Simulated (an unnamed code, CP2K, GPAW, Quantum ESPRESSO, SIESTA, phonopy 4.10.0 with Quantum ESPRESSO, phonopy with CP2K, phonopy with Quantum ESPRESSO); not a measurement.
## YB6 (Pm-3m): frozen phonons in the unit cell

Wanted: relaxed cell and Γ modes of YB6 (Pm-3m), from more than one program.

Main program and level: Quantum ESPRESSO 7.5; DFT LDA, plane waves, GBRV ultrasoft pseudopotentials (first level).

The database entry behind the starting cell differs from later determinations by our own check (about 0.3 % long, ideal inner coordinate), so it need not match the best structure at ambient conditions.

### Step 1. The starting structure

Symmetry: Pm-3m, No. 221, cubic system. The conventional cell has a = 4.113 Å, b = 4.113 Å, c = 4.113 Å, α = 90.00°, β = 90.00°, γ = 90.00°. Nearest to Y lie 24 B at 3.03 Å. Nearest to B lie 6 B at 1.70 to 2.41 Å and 4 Y at 3.03 Å. Farther neighbours are not listed.

### Step 2. A probe with smearing

A cheap run with smearing and empty bands tells whether the crystal has a gap, which sets the smearing width and the k meshes later on.

This step: DFT LDA, scalar-relativistic, plane waves, PAW; PAW set soft_1 (unnamed code).

Input file input.yaml:

```yaml
crystal:
  lattice:
    - [4.113, 0.0, 0.0]
    - [0.0, 4.113, 0.0]
    - [0.0, 0.0, 4.113]
  atoms:
    - { symbol: "Y", position: [0.0, 0.0, 0.0] }
    - { symbol: B, position: [0.207, 0.5, 0.5] }
    - { symbol: B, position: [0.5, 0.207, 0.5] }
    - { symbol: B, position: [0.793, 0.5, 0.5] }
    - { symbol: B, position: [0.5, 0.793, 0.5] }
    - { symbol: B, position: [0.5, 0.5, 0.207] }
    - { symbol: B, position: [0.5, 0.5, 0.793] }
kpoints:
  mp_grid: { grid: [4, 4, 4] }
hamiltonian:
  xc: lda
  pseudopotentials: { kind: paw, paw: { folder: soft_1 }, xc_functional: pbe }
scf:
  occupations: { method: gaussian, width: 0.1 }
output:
  forces: true
  stress: true
  eigenvalues: true
```

The run is started by

```bash
$ dft run input.yaml --threads 4 --pin off --max-ram 9216MiB --backend cpu --events-out ev --progress --plain --runs-dir out
```

Numbers of over 12 decimals in the logs are rounded to 6 here.

The program printed:

```text
Engine: dft, aarch64-unknown-linux-gnu
Pseudopotentials: kind: paw
Pseudopotential: Y, paw, valence charge 11, recommended cutoff 420 eV (normal), soft_1/Y.paw
Pseudopotential: B, paw, valence charge 3, recommended cutoff 420 eV (normal), soft_1/B.paw
Functional definition: SPW92
  exchange = slater_x
  correlation = pw_c
Crystal: 7 atoms, lattice volume = 69.579 Å³
Basis set: ecut = 420 eV, 1357 PW (Γ)
Bands: 22, of which v1, the nominal top of the filled ones, is band 15 counted from 1 (14 counted from 0)
Symmetry: 48 space group operations
Space group: Pm-3m (ITA 221), of the structure as read, at distance tolerance 4.1e-5 Å
k-points: 10 of 64
Non-local potential: Y, projectors of the file, l = 0: 3, l = 1: 2, l = 2: 2, l = 3: 1
Non-local potential: B, projectors of the file, l = 0: 2, l = 1: 2, l = 2: 1
PAW form: soft (Blöchl's): semilocal exchange-correlation on the pseudo side does not see the compensation charge
[...]
atom   2  B     -1.86115588     0.00000000     0.00000000
  atom   3  B     -0.00000000    -1.86115588     0.00000000
  atom   4  B      1.86115588    -0.00000000     0.00000000
  atom   5  B      0.00000000     1.86115588     0.00000000
  atom   6  B      0.00000000     0.00000000    -1.86115588
  atom   7  B      0.00000000     0.00000000     1.86115588
  max |Σ_I F_I| component: 6.64e-16 eV/Å
--- Stress (GPa, compression-positive) ---
       -6.298255       0.000000       0.000000
       -0.000000      -6.298255       0.000000
        0.000000       0.000000      -6.298255
  P = ⅓ Tr σ = -6.2983 GPa (-62.983 kbar)
--- Band table (eV; the first three rows and the last of 10) ---
  k-point 0: bands = [... 11 lower, 8.8422, 8.8422, 8.8422, 12.1456, 12.1456, 12.5466, 12.5466, 12.5466, ... 2 higher]
  k-point 1: bands = [... 11 lower, 7.8511, 7.8511, 9.0898, 9.8226, 12.6493, 12.7960, 12.7960, 13.2242, ... 2 higher]
  k-point 2: bands = [... 11 lower, 7.1571, 7.8957, 8.6838, 9.4086, 12.2562, 12.2562, 12.5351, 13.1088, ... 2 higher]
  k-point 9: bands = [... 11 lower, 8.5361, 8.5361, 8.5361, 13.6030, 13.8083, 13.8083, 14.1170, 14.1170, ... 2 higher]
[key lines of the parts left out:]
SCF converged after 8 iterations
Free energy (F): -4646.806278 eV
Fermi energy:    11.144839 eV
```

It took 0.48 s on 4 threads of Arm Neoverse V2, shared host; peak memory 0.29 GiB.

Numbers from this step:

- pressure: -6.298 GPa
- volume per atom: 9.940 Å³
- gap on the k-mesh: 0 eV

No gap opens on this mesh, so smearing is kept; the start stands at -6.3 GPa.

### Step 3. Relaxing the cell, Quantum ESPRESSO LDA

A level has its own equilibrium cell, which is sought here; levels that aren't relaxed below take the first one's cell. Plane waves with GBRV ultrasoft potentials: the basis doesn't move with the atoms and converges with the cutoff.

This step: DFT LDA, plane waves, GBRV ultrasoft pseudopotentials (Quantum ESPRESSO 7.5).

Input file relax.py:

```python
import os
import numpy as np
from ase.io import read, write
from ase.calculators.espresso import Espresso, EspressoProfile
from ase.constraints import FixSymmetry
from ase.optimize import BFGS
from ase.filters import FrechetCellFilter

def calculator(label):
    return Espresso(profile=EspressoProfile(command='mpirun -n 4 pw.x -nk 4', pseudo_dir=os.path.abspath('pseudo')), directory=label,
                    pseudopotentials={'Y': 'Y.upf', 'B': 'B.upf'}, kpts=(10, 10, 10),
                    input_data=dict(ecutwfc=54.0, ecutrho=324.0, occupations='smearing', smearing='fd', degauss=0.00735, conv_thr=1e-10,
                                    mixing_beta=0.7, electron_maxstep=200, tprnfor=True, tstress=True))

atoms = read('POSCAR')
atoms.set_constraint(FixSymmetry(atoms, symprec=1e-3))
atoms.calc = calculator('relax')
opt = BFGS(FrechetCellFilter(atoms), trajectory='relax.traj')
if not opt.run(fmax=0.002, steps=80):
    raise RuntimeError('relaxation not converged')
print('cell', atoms.cell.cellpar().round(4), 'volume per atom', round(atoms.get_volume() / len(atoms), 4))
```

Input file POSCAR:

```
Y  B 
 1.0000000000000000
     4.1130000000000004    0.0000000000000000    0.0000000000000000
     0.0000000000000000    4.1130000000000004    0.0000000000000000
     0.0000000000000000    0.0000000000000000    4.1130000000000004
 Y   B  
   1   6
Direct
  0.0000000000000000  0.0000000000000000  0.0000000000000000
  0.2070000000000000  0.5000000000000000  0.5000000000000000
  0.5000000000000000  0.2070000000000000  0.5000000000000000
  0.7929999999999999  0.5000000000000000  0.5000000000000000
  0.5000000000000000  0.7929999999999999  0.5000000000000000
  0.5000000000000000  0.5000000000000000  0.2070000000000000
  0.5000000000000000  0.5000000000000000  0.7929999999999999
```

The run is started by

```bash
$ python relax.py
```

The program printed:

```text
[clock times left out]
Step          Energy          fmax
BFGS:    0    -1786.559461        2.011599
BFGS:    1    -1786.751196        0.500186
BFGS:    2    -1786.763224        0.474869
BFGS:    3    -1786.803093        0.446776
BFGS:    4    -1786.826432        0.401376
BFGS:    5    -1786.834971        0.102877
BFGS:    6    -1786.835434        0.009508
BFGS:    7    -1786.835454        0.000269
cell [ 4.0442  4.0442  4.0442 90.     90.     90.    ] volume per atom 9.4491
```

The steps of the relaxation:

```tsv
step	energy less that of the first step (eV)	largest force (eV/Å)	volume (Å³)
1	0.0000	2.0116	69.58
2	-0.1917	0.1244	69.42
3	-0.2038	0.0554	69.18
4	-0.2436	0.4504	67.89
5	-0.2670	0.4070	66.74
6	-0.2755	0.1047	66.10
7	-0.2760	0.0097	66.12
8	-0.2760	0.0000	66.14
```

```tsv
conventional cell, symmetrised	before	after	change
a (Å)	4.113	4.044	-1.7 %
b (Å)	4.113	4.044	-1.7 %
c (Å)	4.113	4.044	-1.7 %
volume (Å³/atom)	9.94	9.45	-4.9 %
```

The atoms that moved most (Å, as changes of fractional coordinates times the final cell):

```tsv
atom	dx	dy	dz	length
B2	-0.033	0.000	0.000	0.033
B3	0.000	-0.033	0.000	0.033
B6	0.000	0.000	-0.033	0.033
B4	0.033	0.000	0.000	0.033
B7	0.000	0.000	0.033	0.033
B5	0.000	0.033	0.000	0.033
```

The relaxed structure:

```xyz
7
Lattice="4.0442 0.0000 0.0000 0.0000 4.0442 0.0000 0.0000 0.0000 4.0442" Properties=species:S:1:pos:R:3 pbc="T T T"
Y     0.0000    0.0000    0.0000
B     0.8045    2.0221    2.0221
B     2.0221    0.8045    2.0221
B     3.2397    2.0221    2.0221
B     2.0221    3.2397    2.0221
B     2.0221    2.0221    0.8045
B     2.0221    2.0221    3.2397
```

Numbers from this step:

```
volume per atom : 9.449 Å³
```

The cutoff is raised for this step, since the stress converges more slowly than the forces and a low one would shrink the cell.

### Step 4. Forces on displaced atoms, Quantum ESPRESSO LDA (own cell)

At the zone centre all cells move alike, so single atoms of the unit cell are moved, by 0.01 Å along the few directions that symmetry leaves unlike.

Input file forces.py:

```python
import os
import numpy as np
from ase.io import read, write
from ase.calculators.espresso import Espresso, EspressoProfile
from glob import glob

def calculator(label):
    return Espresso(profile=EspressoProfile(command='mpirun -n 4 pw.x -nk 4', pseudo_dir=os.path.abspath('pseudo')), directory=label,
                    pseudopotentials={'Y': 'Y.upf', 'B': 'B.upf'}, kpts=(10, 10, 10),
                    input_data=dict(ecutwfc=40.0, ecutrho=240.0, occupations='smearing', smearing='fd', degauss=0.00735, conv_thr=1e-10,
                                    mixing_beta=0.7, electron_maxstep=200, tprnfor=True, tstress=False))

forces = []
for name in sorted(glob('POSCAR-*')):
    atoms = read(name, format='vasp')
    atoms.calc = calculator(name.replace('POSCAR', 'disp'))
    forces.append(atoms.get_forces())
    print(name, 'energy', round(atoms.get_potential_energy(), 6), 'eV  largest force', round(float(abs(forces[-1]).max()), 5), 'eV/A', flush=True)
np.save('forces.npy', np.array(forces))
```

Input file POSCAR:

```
Y  B 
 1.0000000000000000
     4.0441768000000007    0.0000000000000000    0.0000000000000000
     0.0000000000000000    4.0441768000000007    0.0000000000000000
     0.0000000000000000    0.0000000000000000    4.0441768000000007
 Y   B  
   1   6
Direct
  0.0000000000000000  0.0000000000000000  0.0000000000000000
  0.1989178000000000  0.5000000000000000  0.5000000000000000
  0.5000000000000000  0.1989178000000000  0.5000000000000000
  0.8010822000000001  0.5000000000000000  0.5000000000000000
  0.5000000000000000  0.8010822000000001  0.5000000000000000
  0.5000000000000000  0.5000000000000000  0.1989178000000000
  0.5000000000000000  0.5000000000000000  0.8010822000000001
```

Input file displace.py:

```python
import phonopy
from phonopy.interface.calculator import read_crystal_structure, write_supercells_with_displacements

cell, info = read_crystal_structure('POSCAR', interface_mode='vasp')
ph = phonopy.Phonopy(cell, supercell_matrix=[1, 1, 1], primitive_matrix='P')
ph.generate_displacements(distance=0.01)
write_supercells_with_displacements('vasp', ph.supercell, ph.supercells_with_displacements)
ph.save('phonopy_disp.yaml')
print(len(ph.supercells_with_displacements), 'displaced supercells of', len(ph.supercell), 'atoms')
```

The run is started by

```bash
$ python displace.py
$ python forces.py
```

The program printed:

```text
POSCAR-001 energy -1786.820294 eV  largest force 0.01712 eV/A
POSCAR-002 energy -1786.81891 eV  largest force 0.30717 eV/A
POSCAR-003 energy -1786.818908 eV  largest force 0.30803 eV/A
```

The largest force components lie between 0.017 and 0.31 eV/Å. The forces are taken at 40 Ry, well under the cutoff of the relaxation, so they carry a larger basis error.

### Step 5. Force constants by phonopy, Quantum ESPRESSO LDA (own cell)

Forces over shifts give the constants, symmetry fills in the rest, and the drift of the forces is removed so that the acoustic modes vanish at Γ.

Input file phonons.py:

```python
import numpy as np
import phonopy

ph = phonopy.load('phonopy_disp.yaml', produce_fc=False, is_nac=False)
f = np.load('forces.npy')
ph.forces = f - f.mean(axis=1, keepdims=True)
ph.produce_force_constants()
ph.symmetrize_force_constants()
ph.run_qpoints([[0, 0, 0]])
print('THz', np.round(ph.qpoints.frequencies[0], 3))
ph.set_irreps([0, 0, 0], degeneracy_tolerance=0.05)
ph.show_irreps()
```

The run is started by

```bash
$ python phonons.py
```

The program printed:

```text
THz [-0.    -0.     0.     3.317  3.317  3.317 15.922 15.922 15.922 16.617
 16.617 16.617 22.107 22.107 22.107 26.92  26.92  26.92  36.927 36.927
 41.717]

-------------------------------
  Irreducible representations
-------------------------------
q-point: [0. 0. 0.]
Point group: m-3m
Point group at q-point: m-3m

Original rotation matrices:

     1         2         3         4         5         6
 --------  --------  --------  --------  --------  --------
  1  0  0  -1  0  0   0 -1  0   0  1  0  -1  0  0   1  0  0
  0  1  0   0 -1  0   1  0  0  -1  0  0   0 -1  0   0  1  0
  0  0  1   0  0 -1   0  0  1   0  0 -1   0  0  1   0  0 -1

     7         8         9        10        11        12
 --------  --------  --------  --------  --------  --------
  0  1  0   0 -1  0   1  0  0  -1  0  0   0 -1  0   0  1  0
 -1  0  0   1  0  0   0 -1  0   0  1  0  -1  0  0   1  0  0
  0  0  1   0  0 -1   0  0 -1   0  0  1   0  0 -1   0  0  1

    13        14        15        16        17        18
 --------  --------  --------  --------  --------  --------
 -1  0  0   1  0  0   0  1  0   0 -1  0   0  0  1   0  0 -1
  0  1  0   0 -1  0   1  0  0  -1  0  0   1  0  0  -1  0  0
  0  0 -1   0  0  1   0  0 -1   0  0  1   0  1  0   0 -1  0

    19        20        21        22        23        24
 --------  --------  --------  --------  --------  --------
  0  0  1   0  0 -1   0  0  1   0  0 -1   0  0  1   0  0 -1
  0 -1  0   0  1  0  -1  0  0   1  0  0   0  1  0   0 -1  0
  1  0  0  -1  0  0   0 -1  0   0  1  0  -1  0  0   1  0  0

    25        26        27        28        29        30
 --------  --------  --------  --------  --------  --------
  0  0 -1   0  0  1   0  0 -1   0  0  1   0  0 -1   0  0  1
  1  0  0  -1  0  0   0 -1  0   0  1  0  -1  0  0   1  0  0
  0 -1  0   0  1  0  -1  0  0   1  0  0   0  1  0   0 -1  0

    31        32        33        34        35        36
 --------  --------  --------  --------  --------  --------
  0  0 -1   0  0  1   0  1  0   0 -1  0   1  0  0  -1  0  0
[...]
37        38        39        40        41        42
 --------  --------  --------  --------  --------  --------
[...]
43        44        45        46        47        48
 --------  --------  --------  --------  --------  --------
[...]
Transformation matrix:

 1.000  0.000  0.000
 0.000  1.000  0.000
 0.000  0.000  1.000

Rotation matrices after transformation matrix:

     E         i        C4        S4       C4^2       sgh
 --------  --------  --------  --------  --------  --------
[...]
C4        S4       C4^2       sgh       C2        sgd
 --------  --------  --------  --------  --------  --------
[...]
C4^2       sgh       C2        sgd       C3        S6
 --------  --------  --------  --------  --------  --------
[...]
C2        sgd       C3        S6        C4        S4
 --------  --------  --------  --------  --------  --------
[...]
C3        S6        C2        sgd       C3        S6
 --------  --------  --------  --------  --------  --------
[...]
C4        S4        C3        S6        C4        S4
 --------  --------  --------  --------  --------  --------
[...]
0  1  0   0 -1  0   0  0  1   0  0 -1   0  0  1   0  0 -1
  1  0  0  -1  0  0   1  0  0  -1  0  0   0 -1  0   0  1  0

    C3        S6        C2        sgd       C3        S6
 --------  --------  --------  --------  --------  --------
  0 -1  0   0  1  0  -1  0  0   1  0  0   0 -1  0   0  1  0
  0  0  1   0  0 -1   0  0  1   0  0 -1   0  0 -1   0  0  1
 -1  0  0   1  0  0   0  1  0   0 -1  0   1  0  0  -1  0  0

    C2        sgd       C3        S6        C4        S4
 --------  --------  --------  --------  --------  --------
 -1  0  0   1  0  0   0  1  0   0 -1  0   1  0  0  -1  0  0
  0  0 -1   0  0  1   0  0 -1   0  0  1   0  0 -1   0  0  1
  0 -1  0   0  1  0  -1  0  0   1  0  0   0  1  0   0 -1  0

Character table:

  1 (   0.000): T1u
    ( 3,   0.0) ( 3, 180.0) ( 1,   0.0) ( 1, 180.0) ( 1, 180.0) ( 1,   0.0)
    ( 1,   0.0) ( 1, 180.0) ( 1, 180.0) ( 1,   0.0) ( 1, 180.0) ( 1,   0.0)
    ( 1, 180.0) ( 1,   0.0) ( 1, 180.0) ( 1,   0.0) ( 0,   0.0) ( 0,   0.0)
    ( 1, 180.0) ( 1,   0.0) ( 0,   0.0) ( 0,   0.0) ( 1,   0.0) ( 1, 180.0)
    ( 0,   0.0) ( 0,   0.0) ( 1, 180.0) ( 1,   0.0) ( 0,   0.0) ( 0,   0.0)
    ( 1,   0.0) ( 1, 180.0) ( 0,   0.0) ( 0,   0.0) ( 1,   0.0) ( 1, 180.0)
    ( 0,   0.0) ( 0,   0.0) ( 1, 180.0) ( 1,   0.0) ( 0,   0.0) ( 0,   0.0)
    ( 1, 180.0) ( 1,   0.0) ( 0,   0.0) ( 0,   0.0) ( 1,   0.0) ( 1, 180.0)

  4 (   3.317): T1u
    ( 3,   0.0) ( 3, 180.0) ( 1,   0.0) ( 1, 180.0) ( 1, 180.0) ( 1,   0.0)
    ( 1,   0.0) ( 1, 180.0) ( 1, 180.0) ( 1,   0.0) ( 1, 180.0) ( 1,   0.0)
    ( 1, 180.0) ( 1,   0.0) ( 1, 180.0) ( 1,   0.0) ( 0,   0.0) ( 0,   0.0)
    ( 1, 180.0) ( 1,   0.0) ( 0,   0.0) ( 0,   0.0) ( 1,   0.0) ( 1, 180.0)
    ( 0,   0.0) ( 0,   0.0) ( 1, 180.0) ( 1,   0.0) ( 0,   0.0) ( 0,   0.0)
    ( 1,   0.0) ( 1, 180.0) ( 0,   0.0) ( 0,   0.0) ( 1,   0.0) ( 1, 180.0)
    ( 0,   0.0) ( 0,   0.0) ( 1, 180.0) ( 1,   0.0) ( 0,   0.0) ( 0,   0.0)
    ( 1, 180.0) ( 1,   0.0) ( 0,   0.0) ( 0,   0.0) ( 1,   0.0) ( 1, 180.0)

  7 (  15.922): T2u
[...]
10 (  16.617): T1g
[...]
13 (  22.107): T2g
[...]
16 (  26.920): T1u
[...]
19 (  36.927): Eg
[...]
21 (  41.717): A1g
    ( 1,   0.0) ( 1,   0.0) ( 1,   0.0) ( 1,   0.0) ( 1,   0.0) ( 1,   0.0)
    ( 1,   0.0) ( 1,   0.0) ( 1,   0.0) ( 1,   0.0) ( 1,   0.0) ( 1,   0.0)
    ( 1,   0.0) ( 1,   0.0) ( 1,   0.0) ( 1,   0.0) ( 1,   0.0) ( 1,   0.0)
    ( 1,   0.0) ( 1,   0.0) ( 1,   0.0) ( 1,   0.0) ( 1,   0.0) ( 1,   0.0)
    ( 1,   0.0) ( 1,   0.0) ( 1,   0.0) ( 1,   0.0) ( 1,   0.0) ( 1,   0.0)
    ( 1,   0.0) ( 1,   0.0) ( 1,   0.0) ( 1,   0.0) ( 1,   0.0) ( 1,   0.0)
    ( 1,   0.0) ( 1,   0.0) ( 1,   0.0) ( 1,   0.0) ( 1,   0.0) ( 1,   0.0)
    ( 1,   0.0) ( 1,   0.0) ( 1,   0.0) ( 1,   0.0) ( 1,   0.0) ( 1,   0.0)
```

Worked out from the results:

* highest optical zone-centre mode (no LO-TO term): 1392 cm⁻¹
* lowest optical zone-centre mode: 110.6 cm⁻¹

No LO-TO term; unit eigenvectors of the mass-weighted matrix. Modes at Γ, with each element's share of the kinetic energy:

```tsv
mode	frequency (cm⁻¹)	symmetry	Y %	B %
1	0.0	T1u	58	42
2	0.0	T1u	58	42
3	0.0	T1u	58	42
4	110.6	T1u	42	58
5	110.6	T1u	42	58
6	110.6	T1u	42	58
7	531.1	T2u	0	100
8	531.1	T2u	0	100
9	531.1	T2u	0	100
10	554.3	T1g	0	100
11	554.3	T1g	0	100
12	554.3	T1g	0	100
13	737.4	T2g	0	100
14	737.4	T2g	0	100
15	737.4	T2g	0	100
16	898.0	T1u	0	100
17	898.0	T1u	0	100
18	898.0	T1u	0	100
19	1231.8	Eg	0	100
20	1231.8	Eg	0	100
21	1391.5	A1g	0	100
```

Displacements in mode 5 (110.6 cm⁻¹), the largest set to 1:
```
Y1   0.71 -0.12  0.58
B2  -1.00  0.16 -0.78
B3  -0.96  0.17 -0.78
B4  -1.00  0.16 -0.78
B5  -0.96  0.17 -0.78
B6  -0.96  0.16 -0.82
B7  -0.96  0.16 -0.82
```

Displacements in mode 21 (1391.5 cm⁻¹), the largest set to 1:
```
Y1   0.00  0.00  0.00
B2  -1.00  0.00  0.00
B3   0.00 -1.00  0.00
B4   1.00  0.00  0.00
B5   0.00  1.00  0.00
B6   0.00  0.00 -1.00
B7   0.00  0.00  1.00
```

The lowest optical mode at Γ lies at 111 cm⁻¹.

### Step 6. Relaxing the atoms, SIESTA LDA TZP

The cell is kept, and the atoms are brought to rest at this level, so that the force constants belong to its own geometry. Strictly confined atomic orbitals (TZP) keep the basis small; forces then carry an error of the basis and a ripple from the real-space grid.

This step: DFT LDA, numerical atomic orbitals (TZP), PseudoDojo norm-conserving pseudopotentials converted to PSML (SIESTA 5.4.2).

Input file relax.py:

```python
import os
import numpy as np
from ase.io import read, write
from ase.units import Rydberg
from ase.calculators.siesta import Siesta
from ase.calculators.siesta.parameters import Species
from ase.constraints import FixSymmetry
from ase.optimize import BFGS

def calculator(label):
    return Siesta(label='siesta', directory=label, command='mpirun -n 4 siesta < PREFIX.fdf > PREFIX.out', xc='PW92', basis_set='TZP',
                  energy_shift=0.005 * Rydberg, mesh_cutoff=800 * Rydberg, spin='non-polarized', pseudo_path=os.path.abspath('pseudo'), symlink_pseudos=True,
                  species=[Species(symbol=e, basis_set='TZP', pseudopotential=e + '.psml') for e in ['Y', 'B']],
                  fdf_arguments={'kgrid.MonkhorstPack': ['10 0 0 0.0', '0 10 0 0.0', '0 0 10 0.0'], 'SCF.DM.Tolerance': 1e-6, 'MaxSCFIterations': 200, 'SCF.MustConverge': True,
                                 'ElectronicTemperature': '0.1 eV', 'SCF.Mixer.Weight': 0.2, 'SCF.Mixer.History': 8, 'Diag.ParallelOverK': True,
                                 'Grid.CellSampling': ['0.5 0.5 0.0', '0.5 0.0 0.5', '0.0 0.5 0.5']})

atoms = read('POSCAR')
atoms.set_constraint(FixSymmetry(atoms, symprec=1e-3))
atoms.calc = calculator('relax')
opt = BFGS(atoms, trajectory='relax.traj')
if not opt.run(fmax=0.002, steps=80):
    raise RuntimeError('relaxation not converged')
print('cell', atoms.cell.cellpar().round(4), 'volume per atom', round(atoms.get_volume() / len(atoms), 4))
```

POSCAR is that of step 4.

The run is started by

```bash
$ python relax.py
```

The program printed:

```text

```

The run was cut off at its time limit.

The time allotted to this level ran out, so this level gives no phonons.

(Part 1 of 2 ends here.)

[Host names and launcher messages were left out of these logs when they were recorded.]

[Logs are printed without paths, hosts, clocks, repeated set-up lines and the standing remarks that a program may print on its own settings, such as how far it seeks lower states.]

[Hosts, paths, dates, database ids (printed as entryN), source tags and the programs' standing remarks are cut or masked in the printed files.]
